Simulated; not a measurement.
# V_K in KF (Fm-3m), charge 0

How does the lattice of KF (Fm-3m) respond to V_K at charge 0, and which states lie at the filling edge? The model is a cell of 54 host atoms with 1 K taken out.

Calculated with an electronic-structure code; plane-wave PAW DFT, PBEsol; relaxation and single points of a defect supercell.

## 1. The structure

The cell holds 53 atoms: 26 K and 27 F. Its edges and angles: a = 11.262 Å, b = 11.262 Å, c = 11.262 Å, α = 60.0°, β = 60.0°, γ = 60.0°. It derives from KF (space group Fm-3m). Nearest the centre at fractional (0.667, 0.667, 0.333): F28 at 2.65 Å, F32 at 2.65 Å, F44 at 2.65 Å, F34 at 2.65 Å, F46 at 2.65 Å, F50 at 2.65 Å, K13 at 3.75 Å, K9 at 3.75 Å.

Screening for the image-charge correction: ε∞ = 2.02, ε0 = 6.21, from a response run on this crystal (DFPT, PBEsol) at that run's own cell.

The cell's shortest repeat is 11.3 Å.

The total moment is held at 1 μB.

## 2. Relaxing the atoms, PBEsol

Each atom starts 0.05 Å or so off its site in a random direction: a symmetric start keeps its symmetry, and would miss off-centre moves and Jahn–Teller distortions. Forces are taken at one point at (¼, ¼, ¼). The electron count is odd, so at least one spin is unpaired; this run locks the moment at 1 μB.

q0_M1.relax/input.yaml

```yaml
crystal:
  lattice:
    - [0.0, 7.9632402, 7.9632402]
    - [7.9632402, 0.0, 7.9632402]
    - [7.9632402, 7.9632402, 0.0]
  atoms:
    - { symbol: K, position: [0.0, 0.0, 0.0] }
    - { symbol: F, position: [0.16666667, 0.16666667, 0.16666667] }
    - { symbol: K, position: [0.0, 0.0, 0.33333333] }
    - { symbol: F, position: [0.16666667, 0.16666667, 0.5] }
    - { symbol: K, position: [0.0, 0.0, 0.66666667] }
    - { symbol: F, position: [0.16666667, 0.16666667, 0.83333333] }
    - { symbol: K, position: [0.0, 0.33333333, 0.0] }
    - { symbol: F, position: [0.16666667, 0.5, 0.16666667] }
    - { symbol: K, position: [0.0, 0.33333333, 0.33333333] }
    - { symbol: F, position: [0.16666667, 0.5, 0.5] }
    - { symbol: K, position: [0.0, 0.33333333, 0.66666667] }
    - { symbol: F, position: [0.16666667, 0.5, 0.83333333] }
    - { symbol: K, position: [0.0, 0.66666667, 0.0] }
    - { symbol: F, position: [0.16666667, 0.83333333, 0.16666667] }
    - { symbol: K, position: [0.0, 0.66666667, 0.33333333] }
    - { symbol: F, position: [0.16666667, 0.83333333, 0.5] }
    - { symbol: K, position: [0.0, 0.66666667, 0.66666667] }
    - { symbol: F, position: [0.16666667, 0.83333333, 0.83333333] }
    - { symbol: K, position: [0.33333333, 0.0, 0.0] }
    - { symbol: F, position: [0.5, 0.16666667, 0.16666667] }
    - { symbol: K, position: [0.33333333, 0.0, 0.33333333] }
    - { symbol: F, position: [0.5, 0.16666667, 0.5] }
    - { symbol: K, position: [0.33333333, 0.0, 0.66666667] }
    - { symbol: F, position: [0.5, 0.16666667, 0.83333333] }
    - { symbol: K, position: [0.33333333, 0.33333333, 0.0] }
    - { symbol: F, position: [0.5, 0.5, 0.16666667] }
    - { symbol: K, position: [0.33333333, 0.33333333, 0.33333333] }
    - { symbol: F, position: [0.5, 0.5, 0.5] }
    - { symbol: K, position: [0.33333333, 0.33333333, 0.66666667] }
    - { symbol: F, position: [0.5, 0.5, 0.83333333] }
    - { symbol: K, position: [0.33333333, 0.66666667, 0.0] }
    - { symbol: F, position: [0.5, 0.83333333, 0.16666667] }
    - { symbol: K, position: [0.33333333, 0.66666667, 0.33333333] }
    - { symbol: F, position: [0.5, 0.83333333, 0.5] }
    - { symbol: K, position: [0.33333333, 0.66666667, 0.66666667] }
    - { symbol: F, position: [0.5, 0.83333333, 0.83333333] }
    - { symbol: K, position: [0.66666667, 0.0, 0.0] }
    - { symbol: F, position: [0.83333333, 0.16666667, 0.16666667] }
    - { symbol: K, position: [0.66666667, 0.0, 0.33333333] }
    - { symbol: F, position: [0.83333333, 0.16666667, 0.5] }
    - { symbol: K, position: [0.66666667, 0.0, 0.66666667] }
    - { symbol: F, position: [0.83333333, 0.16666667, 0.83333333] }
    - { symbol: K, position: [0.66666667, 0.33333333, 0.0] }
    - { symbol: F, position: [0.83333333, 0.5, 0.16666667] }
    - { symbol: K, position: [0.66666667, 0.33333333, 0.33333333] }
    - { symbol: F, position: [0.83333333, 0.5, 0.5] }
    - { symbol: K, position: [0.66666667, 0.33333333, 0.66666667] }
    - { symbol: F, position: [0.83333333, 0.5, 0.83333333] }
    - { symbol: K, position: [0.66666667, 0.66666667, 0.0] }
    - { symbol: F, position: [0.83333333, 0.83333333, 0.16666667] }
    - { symbol: F, position: [0.83333333, 0.83333333, 0.5] }
    - { symbol: K, position: [0.66666667, 0.66666667, 0.66666667] }
    - { symbol: F, position: [0.83333333, 0.83333333, 0.83333333] }
  host:
    repeats: [3, 3, 3]
    atoms:
      - { symbol: K, position: [0.0, 0.0, 0.0] }
      - { symbol: F, position: [0.5, 0.5, 0.5] }
basis:
  ecutwfc: 420
  xc_grid: 2
hamiltonian:
  xc: pbesol
  pseudopotentials: { kind: paw, paw: { folder: soft_1 }, xc_functional: pbe }
kpoints:
  mp_grid: { grid: [1, 1, 1], shift: [0.25, 0.25, 0.25] }
magnetization:
  spin_polarized: true
  initial_magnetization: 1
  spin_locking: { lock_magnetization: hard }
scf:
  occupations: { method: fixed }
  max_iter: 100
output:
  forces: true
  charged_corrections:
    epsilon: 2.02
    static_epsilon: 6.21
    defect_position: [0.666667, 0.666667, 0.333333]
relax:
  f_tol: 0.02
  max_steps: 80
  random_displacement: { amplitude: 0.05, seed: 2464 }
checkpoint:
  write: "../q0_M1.relax.run"
  compress: false
  write_wavefunctions: true
  write_every: 100000
```

The run is started by

```bash
dft run input.yaml --threads 4 --pin off --max-ram 7536MiB --backend cpu --events-out ev --progress --plain --runs-dir out
```

Numbers of over 12 decimals in the logs are rounded to 6 here.

The log of the run:

```text
[... repeated set-up lines and file paths are left out, and long positions are rounded to six places ...]
Engine: dft, aarch64-unknown-linux-gnu
Pseudopotentials: kind: paw
Pseudopotential: K, paw, valence charge 9, recommended cutoff 420 eV (normal), soft_1/K.paw
Pseudopotential: F, paw, valence charge 7, recommended cutoff 420 eV (normal), soft_1/F.paw
Functional definition: PBEsol
  exchange = pbesol_x
  correlation = pbesol_c
Crystal: 53 atoms, lattice volume = 1009.949 Å³
Basis set: ecut = 420 eV, 19795 PW (Γ), exchange–correlation on 160×160×160 points (8 copies of the dense FFT grid, shifted against one another)
Bands: 265, of which v1, the nominal top of the filled ones, is band 212 counted from 1 (211 counted from 0)
Symmetry: 1 space group operations
k-points: 1
Non-local potential: K, projectors of the file, l = 0: 3, l = 1: 2, l = 2: 2
Non-local potential: F, projectors of the file, l = 0: 2, l = 1: 2, l = 2: 1
PAW form: soft (Blöchl's): semilocal exchange-correlation on the pseudo side does not see the compensation charge
PAW frozen core: K, regenerated for the run's functional, and the local potential with it (the file was generated under x = pbe(κ = 0.804, μ = 0.219515), c = pbe(β = 0.066725))
PAW frozen core: F, regenerated for the run's functional, and the local potential with it (the file was generated under x = pbe(κ = 0.804, μ = 0.219515), c = pbe(β = 0.066725))
PAW one-centre angular grid: K, 110 points (default); XC on 64 Gauss nodes
PAW one-centre angular grid: F, 110 points (default); XC on 64 Gauss nodes
Initial density: superposition of atomic densities (chi_scale 0.1, normalization cell, long waves kept (reshape's long-wave potential 0.40 eV rms))
Starting moments: Σ|m| = 1 μB on 53 of 53 sites
Initial wavefunctions: pseudopotential atomic-orbital guess
Functional: x = pbesol(κ = 0.804, μ = 0.123457), c = pbesol(β = 0.046)
SCF iter   1: F=—  HF=-61185.194739 eV  |F-HF|=—  |Δ(HF+E_count)|=         —  Δρ=1.08e-1 (↑1.04e-1 ↓1.08e-1)  dr2=4.04e2  dr2_m=6.47e-1  M=1.000 μB ∫|m|=1.098 μB  β_m=0.30  ethr=3.10e-3  ⟨swp⟩=13.0  Hψ=2190  notcnv=0  defer=100
preconditioner: auto → Resta (q_TF=auto, 2.360 Å⁻¹)  ε∞=3.2  [insulator: Δε(μ)=0.139 eV  Ē_g=15.049 eV  n_scr=228 (ndim 8)  ℏωp=22.5 eV  f_vac=0.012  ε∞_Penn≈3.2]
spin=Collinear: Resta preconditioning applied to the charge; magnetization (m = ρ↑ − ρ↓) channel mixes plain (no charge-response kernel on spin).
SCF iter   2: F=—  HF=-61101.286759 eV  |F-HF|=—  |Δ(HF+E_count)|=    8.39e1  Δρ=3.13e-2 (↑2.03e-2 ↓3.13e-2)  dr2=3.07e1  dr2_m=1.27e0  M=1.000 μB ∫|m|=1.099 μB  β_m=0.32  ethr=3.10e-3  ⟨swp⟩=5.0  Hψ=1175  notcnv=0  defer=103
SCF iter   3: F=—  HF=-61096.415459 eV  |F-HF|=—  |Δ(HF+E_count)|=    4.87e0  Δρ=2.84e-2 (↑1.38e-2 ↓2.84e-2)  dr2=1.68e1  dr2_m=1.27e0  M=1.000 μB ∫|m|=1.111 μB  β_m=0.38  ethr=3.10e-3  ⟨swp⟩=2.0  Hψ=952  notcnv=0  defer=103
SCF iter   4: F=—  HF=-61094.899324 eV  |F-HF|=—  |Δ(HF+E_count)|=    1.52e0  Δρ=2.72e-2 (↑9.86e-3 ↓2.72e-2)  dr2=1.20e1  dr2_m=1.33e0  M=1.000 μB ∫|m|=1.134 μB  β_m=0.40  ethr=3.10e-3  ⟨swp⟩=2.0  Hψ=952  notcnv=0  defer=103
SCF iter   5: F=—  HF=-61094.425343 eV  |F-HF|=—  |Δ(HF+E_count)|=   4.74e-1  Δρ=2.91e-2 (↑8.09e-3 ↓2.91e-2)  dr2=1.18e1  dr2_m=1.41e0  M=1.000 μB ∫|m|=1.149 μB  β_m=0.34  ethr=2.84e-3  ⟨swp⟩=2.5  Hψ=902  notcnv=0  defer=103
SCF iter   6: F=—  HF=-61093.891593 eV  |F-HF|=—  |Δ(HF+E_count)|=   5.34e-1  Δρ=2.15e-2 (↑3.76e-3 ↓2.15e-2)  dr2=5.29e0  dr2_m=9.95e-1  M=1.000 μB ∫|m|=1.163 μB  β_m=0.67  ethr=2.80e-3  ⟨swp⟩=2.0  Hψ=943  notcnv=0  defer=102
SCF iter   7: F=—  HF=-61093.828260 eV  |F-HF|=—  |Δ(HF+E_count)|=   6.33e-2  Δρ=2.19e-2 (↑5.69e-3 ↓2.19e-2)  dr2=5.90e0  dr2_m=9.89e-1  M=1.000 μB ∫|m|=1.155 μB  β_m=0.57  ethr=1.25e-3  ⟨swp⟩=2.0  Hψ=941  notcnv=0  defer=103
SCF iter   8: F=—  HF=-61093.658335 eV  |F-HF|=—  |Δ(HF+E_count)|=   1.70e-1  Δρ=2.10e-2 (↑4.60e-3 ↓2.10e-2)  dr2=5.13e0  dr2_m=9.91e-1  M=1.000 μB ∫|m|=1.144 μB  β_m=0.51  ethr=1.25e-3  ⟨swp⟩=2.5  Hψ=814  notcnv=0  defer=103
SCF iter   9: F=—  HF=-61094.326845 eV  |F-HF|=—  |Δ(HF+E_count)|=   6.69e-1  Δρ=3.04e-2 (↑3.20e-3 ↓3.04e-2)  dr2=1.12e1  dr2_m=1.87e0  M=1.000 μB ∫|m|=1.195 μB  β_m=0.34  ethr=1.21e-3  ⟨swp⟩=2.0  Hψ=889  notcnv=0  defer=103
SCF iter  10: F=—  HF=-61093.585457 eV  |F-HF|=—  |Δ(HF+E_count)|=   7.41e-1  Δρ=1.83e-2 (↑1.21e-3 ↓1.83e-2)  dr2=3.74e0  dr2_m=7.37e-1  M=1.000 μB ∫|m|=1.151 μB  β_m=0.67  ethr=1.21e-3  ⟨swp⟩=2.0  Hψ=734  notcnv=0  defer=102
SCF iter  11: F=—  HF=-61093.551421 eV  |F-HF|=—  |Δ(HF+E_count)|=   3.40e-2  Δρ=2.06e-2 (↑1.14e-3 ↓2.06e-2)  dr2=4.90e0  dr2_m=9.45e-1  M=1.000 μB ∫|m|=1.146 μB  β_m=0.51  ethr=8.84e-4  ⟨swp⟩=2.0  Hψ=756  notcnv=0  defer=103
SCF iter  12: F=—  HF=-61093.586002 eV  |F-HF|=—  |Δ(HF+E_count)|=   3.46e-2  Δρ=2.35e-2 (↑5.32e-4 ↓2.35e-2)  dr2=6.06e0  dr2_m=1.27e0  M=1.000 μB ∫|m|=1.167 μB  β_m=0.34  ethr=8.84e-4  ⟨swp⟩=2.0  Hψ=522  notcnv=0  defer=101
SCF iter  13: F=—  HF=-61093.525222 eV  |F-HF|=—  |Δ(HF+E_count)|=   6.08e-2  Δρ=2.17e-2 (↑4.27e-4 ↓2.17e-2)  dr2=5.21e0  dr2_m=1.08e0  M=1.000 μB ∫|m|=1.152 μB  β_m=0.25  ethr=8.84e-4  ⟨swp⟩=1.0  Hψ=500  notcnv=0  defer=101
SCF iter  14: F=—  HF=-61093.419843 eV  |F-HF|=—  |Δ(HF+E_count)|=   1.05e-1  Δρ=1.30e-2 (↑4.39e-4 ↓1.30e-2)  dr2=1.75e0  dr2_m=3.95e-1  M=1.000 μB ∫|m|=1.121 μB  β_m=0.09  ethr=8.84e-4  ⟨swp⟩=1.0  Hψ=438  notcnv=0  defer=94
SCF iter  15: F=—  HF=-61093.463903 eV  |F-HF|=—  |Δ(HF+E_count)|=   4.41e-2  Δρ=2.10e-2 (↑9.93e-4 ↓2.10e-2)  dr2=5.09e0  dr2_m=9.66e-1  M=1.000 μB ∫|m|=1.136 μB  β_m=0.34  ethr=4.14e-4  ⟨swp⟩=1.5  Hψ=439  notcnv=0  defer=98  recentre
SCF iter  16: F=—  HF=-61093.396223 eV  |F-HF|=—  |Δ(HF+E_count)|=   6.77e-2  Δρ=1.04e-2 (↑3.76e-4 ↓1.04e-2)  dr2=1.12e0  dr2_m=2.55e-1  M=1.000 μB ∫|m|=1.095 μB  β_m=0.32  ethr=4.14e-4  ⟨swp⟩=1.0  Hψ=504  notcnv=0  defer=97
SCF iter  17: F=—  HF=-61093.465027 eV  |F-HF|=—  |Δ(HF+E_count)|=   6.88e-2  Δρ=1.98e-2 (↑4.13e-4 ↓1.98e-2)  dr2=4.39e0  dr2_m=8.97e-1  M=1.000 μB ∫|m|=1.134 μB  β_m=0.22  ethr=2.65e-4  ⟨swp⟩=1.5  Hψ=439  notcnv=0  defer=102  recentre
SCF iter  18: F=—  HF=-61093.415973 eV  |F-HF|=—  |Δ(HF+E_count)|=   4.91e-2  Δρ=1.39e-2 (↑2.54e-4 ↓1.39e-2)  dr2=2.06e0  dr2_m=4.44e-1  M=1.000 μB ∫|m|=1.103 μB  β_m=0.52  ethr=2.65e-4  ⟨swp⟩=1.0  Hψ=500  notcnv=0  defer=101
SCF iter  19: F=—  HF=-61093.402431 eV  |F-HF|=—  |Δ(HF+E_count)|=   1.35e-2  Δρ=9.92e-3 (↑3.22e-4 ↓9.92e-3)  dr2=9.89e-1  dr2_m=2.32e-1  M=1.000 μB ∫|m|=1.091 μB  β_m=0.76  ethr=2.65e-4  ⟨swp⟩=1.0  Hψ=438  notcnv=0  defer=96
[...]
SCF iter  62: F=—  HF=-61093.976824 eV  |F-HF|=—  |Δ(HF+E_count)|=   6.34e-9  Δρ=5.47e-6 (↑4.80e-7 ↓5.47e-6)  dr2=2.11e-7  dr2_m=6.93e-8  M=1.000 μB ∫|m|=1.059 μB  β_m=0.55  ethr=2.36e-11  ⟨swp⟩=2.0  Hψ=1321  notcnv=0
SCF iter  63: F=—  HF=-61093.976824 eV  |F-HF|=—  |Δ(HF+E_count)|=   4.96e-8  Δρ=9.58e-5 (↑2.81e-7 ↓9.58e-5)  dr2=6.94e-5  dr2_m=2.12e-5  M=1.000 μB ∫|m|=1.059 μB  β_m=0.30  ethr=4.98e-11  ⟨swp⟩=1.0  Hψ=434  notcnv=0  defer=96  recentre
SCF iter  64: F=—  HF=-61093.976824 eV  |F-HF|=—  |Δ(HF+E_count)|=   2.31e-8  Δρ=6.09e-5 (↑3.83e-7 ↓6.09e-5)  dr2=2.81e-5  dr2_m=8.57e-6  M=1.000 μB ∫|m|=1.059 μB  β_m=0.16  ethr=4.98e-11  ⟨swp⟩=1.0  Hψ=434  notcnv=0  defer=96
SCF iter  65: F=—  HF=-61093.976824 eV  |F-HF|=—  |Δ(HF+E_count)|=   1.57e-8  Δρ=4.15e-5 (↑2.56e-7 ↓4.15e-5)  dr2=1.31e-5  dr2_m=3.98e-6  M=1.000 μB ∫|m|=1.059 μB  β_m=0.09  ethr=4.98e-11  ⟨swp⟩=1.0  Hψ=434  notcnv=0  defer=96
iter 66 did not close the SCF: its close was put off for a magnetic moment that had not settled (scf_convergence_deferred on its scf_iter line)
SCF iter  66: F=-61093.976824 eV  HF=-61093.976824 eV  |F-HF|=1.15e-8  |Δ(HF+E_count)|=   9.32e-9  Δρ=1.39e-6 (↑1.90e-7 ↓1.39e-6)  dr2=1.54e-8  dr2_m=4.36e-9  M=1.000 μB ∫|m|=1.059 μB  β_m=0.10  ethr=2.36e-11  ⟨swp⟩=1.0  Hψ=972  notcnv=0
SCF iter  67: F=—  HF=-61093.976824 eV  |F-HF|=—  |Δ(HF+E_count)|=  2.40e-10  Δρ=3.77e-6 (↑1.24e-7 ↓3.77e-6)  dr2=1.09e-7  dr2_m=3.30e-8  M=1.000 μB ∫|m|=1.059 μB  β_m=0.08  ethr=3.65e-12  ⟨swp⟩=1.0  Hψ=434  notcnv=0  defer=96  recentre
iter 68 did not close the SCF: its close was put off for a magnetic moment that had not settled (scf_convergence_deferred on its scf_iter line)
SCF iter  68: F=-61093.976824 eV  HF=-61093.976824 eV  |F-HF|=5.60e-8  |Δ(HF+E_count)|=  4.37e-11  Δρ=3.05e-6 (↑1.21e-7 ↓3.05e-6)  dr2=7.20e-8  dr2_m=2.14e-8  M=1.000 μB ∫|m|=1.059 μB  β_m=0.05  ethr=3.65e-12  ⟨swp⟩=1.0  Hψ=972  notcnv=0
iter 69 did not close the SCF: its close was put off for a magnetic moment that had not settled (scf_convergence_deferred on its scf_iter line)
SCF iter  69: F=-61093.976824 eV  HF=-61093.976824 eV  |F-HF|=2.35e-8  |Δ(HF+E_count)|=  1.31e-10  Δρ=2.07e-6 (↑6.34e-8 ↓2.07e-6)  dr2=3.09e-8  dr2_m=9.93e-9  M=1.000 μB ∫|m|=1.059 μB  β_m=0.04  ethr=3.65e-12  ⟨swp⟩=1.0  Hψ=972  notcnv=0
iter 70 did not close the SCF: its close was put off for a magnetic moment that had not settled (scf_convergence_deferred on its scf_iter line)
SCF iter  70: F=-61093.976824 eV  HF=-61093.976824 eV  |F-HF|=2.26e-8  |Δ(HF+E_count)|=  7.28e-12  Δρ=2.02e-6 (↑5.42e-8 ↓2.02e-6)  dr2=2.97e-8  dr2_m=9.46e-9  M=1.000 μB ∫|m|=1.059 μB  β_m=0.04  ethr=3.65e-12  ⟨swp⟩=1.0  Hψ=972  notcnv=0
iter 71 did not close the SCF: its close was put off for a magnetic moment that had not settled (scf_convergence_deferred on its scf_iter line)
SCF iter  71: F=-61093.976824 eV  HF=-61093.976824 eV  |F-HF|=2.01e-8  |Δ(HF+E_count)|=  6.55e-11  Δρ=1.89e-6 (↑3.51e-8 ↓1.89e-6)  dr2=2.63e-8  dr2_m=8.24e-9  M=1.000 μB ∫|m|=1.059 μB  β_m=0.03  ethr=3.65e-12  ⟨swp⟩=1.0  Hψ=972  notcnv=0
iter 72 did not close the SCF: its close was put off for a magnetic moment that had not settled (scf_convergence_deferred on its scf_iter line)
SCF iter  72: F=-61093.976824 eV  HF=-61093.976824 eV  |F-HF|=4.63e-9  |Δ(HF+E_count)|=  1.46e-11  Δρ=9.14e-7 (↑3.26e-8 ↓9.14e-7)  dr2=6.13e-9  dr2_m=1.93e-9  M=1.000 μB ∫|m|=1.059 μB  β_m=0.03  ethr=3.65e-12  ⟨swp⟩=1.0  Hψ=972  notcnv=0
SCF iter  73: F=-61093.976824 eV  HF=-61093.976824 eV  |F-HF|=4.44e-10  |Δ(HF+E_count)|=    0.00e0  Δρ=2.96e-7 (↑2.81e-8 ↓2.96e-7)  dr2=6.44e-10  dr2_m=1.99e-10  M=1.000 μB ∫|m|=1.059 μB  ethr=1.45e-12  ⟨swp⟩=1.0  Hψ=972  notcnv=0
SCF 4 converged in 73 iterations: F = -61093.976824 eV  dr2 = 6.44e-10
relax step   4: F+E_penalty+E_count = -61093.97682386 eV  Δ(F+E_penalty+E_count) = -3.556e-3 eV  max|allowed force component| = 2.063e-3 eV/Å  Δτ_max = 0.0175 Å  (73 SCF iters, accepted)
NSCF: frozen V_eff on 1 k-points
the band table was solved once a step of the walk had ended and its energy, with any forces and stress, was formed, with the checks that follow a solve (2334 applications of the Hamiltonian). They found nothing against the state; [...]
SCF converged after 73 iterations
Stability checked in part: among states of this total moment the steps that led to this state did not find it unstable. No probe was made; neither looks for a lower state of another moment (fixed_total_moment; see scf.lower_state_search)
Magnetization: 1.0000 μB (212.0000 up, 211.0000 down)
Absolute magnetization: 1.0594 μB (∫|ρ↑−ρ↓|, with the PAW one-centre terms)
Spin contamination: 0.0005 ħ² per cell (⟨S²⟩ above its minimum at these occupations)
Per-site moments (μB) at R_I (Å): [(0.00106043, 1.032273), (0.028823, 1.095516), (-0.000119304, 1.093343), [... 50 left out ...]
Free energy (F): -61093.976824 eV
Harris-Foulkes:  -61093.976824 eV  (|F-HF|=4.44e-10)
Internal energy: -61093.976824 eV  (E = F + TS)
E sigma→0 (E₀):  -61093.976824 eV
Fermi energy:    1.146531 (↑ 1.091550, ↓ 1.146531) eV
--- Per-component energies (eV) ---
  E_band       = -3364.532437
  E_kinetic    = 11975.181575
  E_local      = -30343.702962  (includes V_loc(G=0)·N_el)
  E_nonlocal   = 2711.788084
  E_hartree    = 10983.138227
  E_xc         = -5553.335966
  E_vxc        = -6947.909780  (∫ρ·V_xc dr)
  E_paw        = -25152.796012  (= ΣΔE_a)
  E_vpaw       = -2726.184578  (= ΣTr[D̂ρ^β])
  E_aug_tail   = 0.018693  (compensation charges beyond the density's cutoff)
  E_ewald      = -25718.219434
  E_core_change = 3.950969  (= ΣΔE_core)
  E_smearing   = -0.000000  (= −TS)
  E_closure    = 0.000000  (closes the sum)
  Σ components = -61093.976824   (vs F -61093.976824, Δ=0.00e0)
--- Forces (eV/Å), atoms counted from 1 ---
  atom   1  K      0.00077031     0.00157706     0.00033656
  atom   2  F      0.00002618    -0.00132523    -0.00065502
  [... 25 atoms left out ...]
  atom  28  F      0.00059191    -0.00104879    -0.00174153
  [... 3 atoms left out ...]
  atom  32  F     -0.00002415    -0.00037378    -0.00055913
  atom  33  K      0.00013234    -0.00124268     0.00101914
  atom  34  F      0.00037087     0.00061922     0.00024093
  atom  35  K     -0.00020195     0.00032598    -0.00019822
  [... 8 atoms left out ...]
  atom  44  F      0.00022469    -0.00045704     0.00056308
  atom  45  K     -0.00000061     0.00004006    -0.00042786
  atom  46  F      0.00060487     0.00034918     0.00081672
  atom  47  K     -0.00016549    -0.00040626     0.00033566
  [... 2 atoms left out ...]
  atom  50  F     -0.00027008    -0.00010549    -0.00026944
  [... 3 atoms left out ...]
  max |Σ_I F_I| component: 2.21e-6 eV/Å
--- Band table (eV) ---
  k-point 0 ↑: bands = ["-24.6754", "-24.6367", "-24.6158", "-24.6109", [... 257 left out ...] "11.6154", "11.8160", "11.8311", "11.8342"]
  k-point 0 ↓: bands = ["-24.6750", "-24.6367", "-24.6155", "-24.6108", [... 257 left out ...] "11.6172", "11.8194", "11.8366", "11.8384"]
--- Relaxed structure (4 steps of the walk, 4 accepted, 0 SCFs on fresh bases) ---
  F+E_penalty+E_count = -61093.97682386 eV   max|allowed force component| = 2.063e-3 eV/Å
  atoms:
    - { symbol: K, position: [0.002892, 0.002422, -0.002024] }
    - { symbol: F, position: [0.166353, 0.166943, 0.167330] }
    [... 25 atoms left out ...]
    - { symbol: F, position: [0.488046, 0.487804, 0.512774] }
    [... 3 atoms left out ...]
    - { symbol: F, position: [0.487720, 0.845617, 0.155179] }
    - { symbol: K, position: [0.338295, 0.666771, 0.333925] }
    - { symbol: F, position: [0.487640, 0.845696, 0.512539] }
    - { symbol: K, position: [0.338516, 0.666757, 0.661941] }
    [... 8 atoms left out ...]
    - { symbol: F, position: [0.845481, 0.487994, 0.154981] }
    - { symbol: K, position: [0.666587, 0.338409, 0.334000] }
    - { symbol: F, position: [0.845257, 0.487784, 0.512867] }
    - { symbol: K, position: [0.666594, 0.338256, 0.662434] }
    [... 2 atoms left out ...]
    - { symbol: F, position: [0.845575, 0.845485, 0.154985] }
    [... 3 atoms left out ...]
```

Wall time 6.9 min (4 threads of Arm Neoverse V2, shared host); peak memory 2.9 GiB; 27 min of CPU time.

Relaxation path:

```tsv
step	energy less that of the first step (eV)	largest force component (eV/Å)
1	0.0000	0.5292
2	-0.5512	0.1244
3	-0.5897	0.0311
4	-0.5932	0.0021
```

The atoms that moved most (Å, from the sites as typed, ahead of the random displacement, the mean shift of all atoms taken out):

```tsv
atom	dx	dy	dz	length
F50	-0.001	0.001	0.194	0.194
F44	-0.194	0.000	0.001	0.194
F46	0.000	0.194	-0.002	0.194
F34	0.193	-0.002	0.000	0.193
F32	0.001	-0.193	0.000	0.193
F28	-0.001	0.003	-0.192	0.192
K37	0.000	0.043	-0.042	0.060
K9	0.042	-0.042	-0.001	0.060
```

The largest force component ends at 0.0021 eV/Å, within the tolerance of 0.02 eV/Å. The energy fell by 0.59 eV, counted from the randomly displaced start.

Neighbours of the ideal centre at the end:

```tsv
atom	distance (Å)
F44	2.843
F32	2.844
F28	2.847
F50	2.849
F46	2.852
F34	2.853
K49	3.691
K37	3.691
K9	3.693
K45	3.693
K33	3.694
K13	3.695
K35	3.698
K15	3.699
K21	3.700
K39	3.701
```

[end of part 1 of 2]

[Logs are printed without paths, hosts, clocks, repeated set-up lines and the standing remarks that a program may print on its own settings, such as how far it seeks lower states.]

[Hosts, paths, dates, database ids (printed as entryN), source tags and the programs' standing remarks are cut or masked in the printed files.]

[A defect's name tells the site on which it was built; relaxed atoms can leave that site.]

[For some hosts the program warned that the k-mesh of the response run may be too coarse for force constants and the static dielectric constant; such warnings are not shown here.]
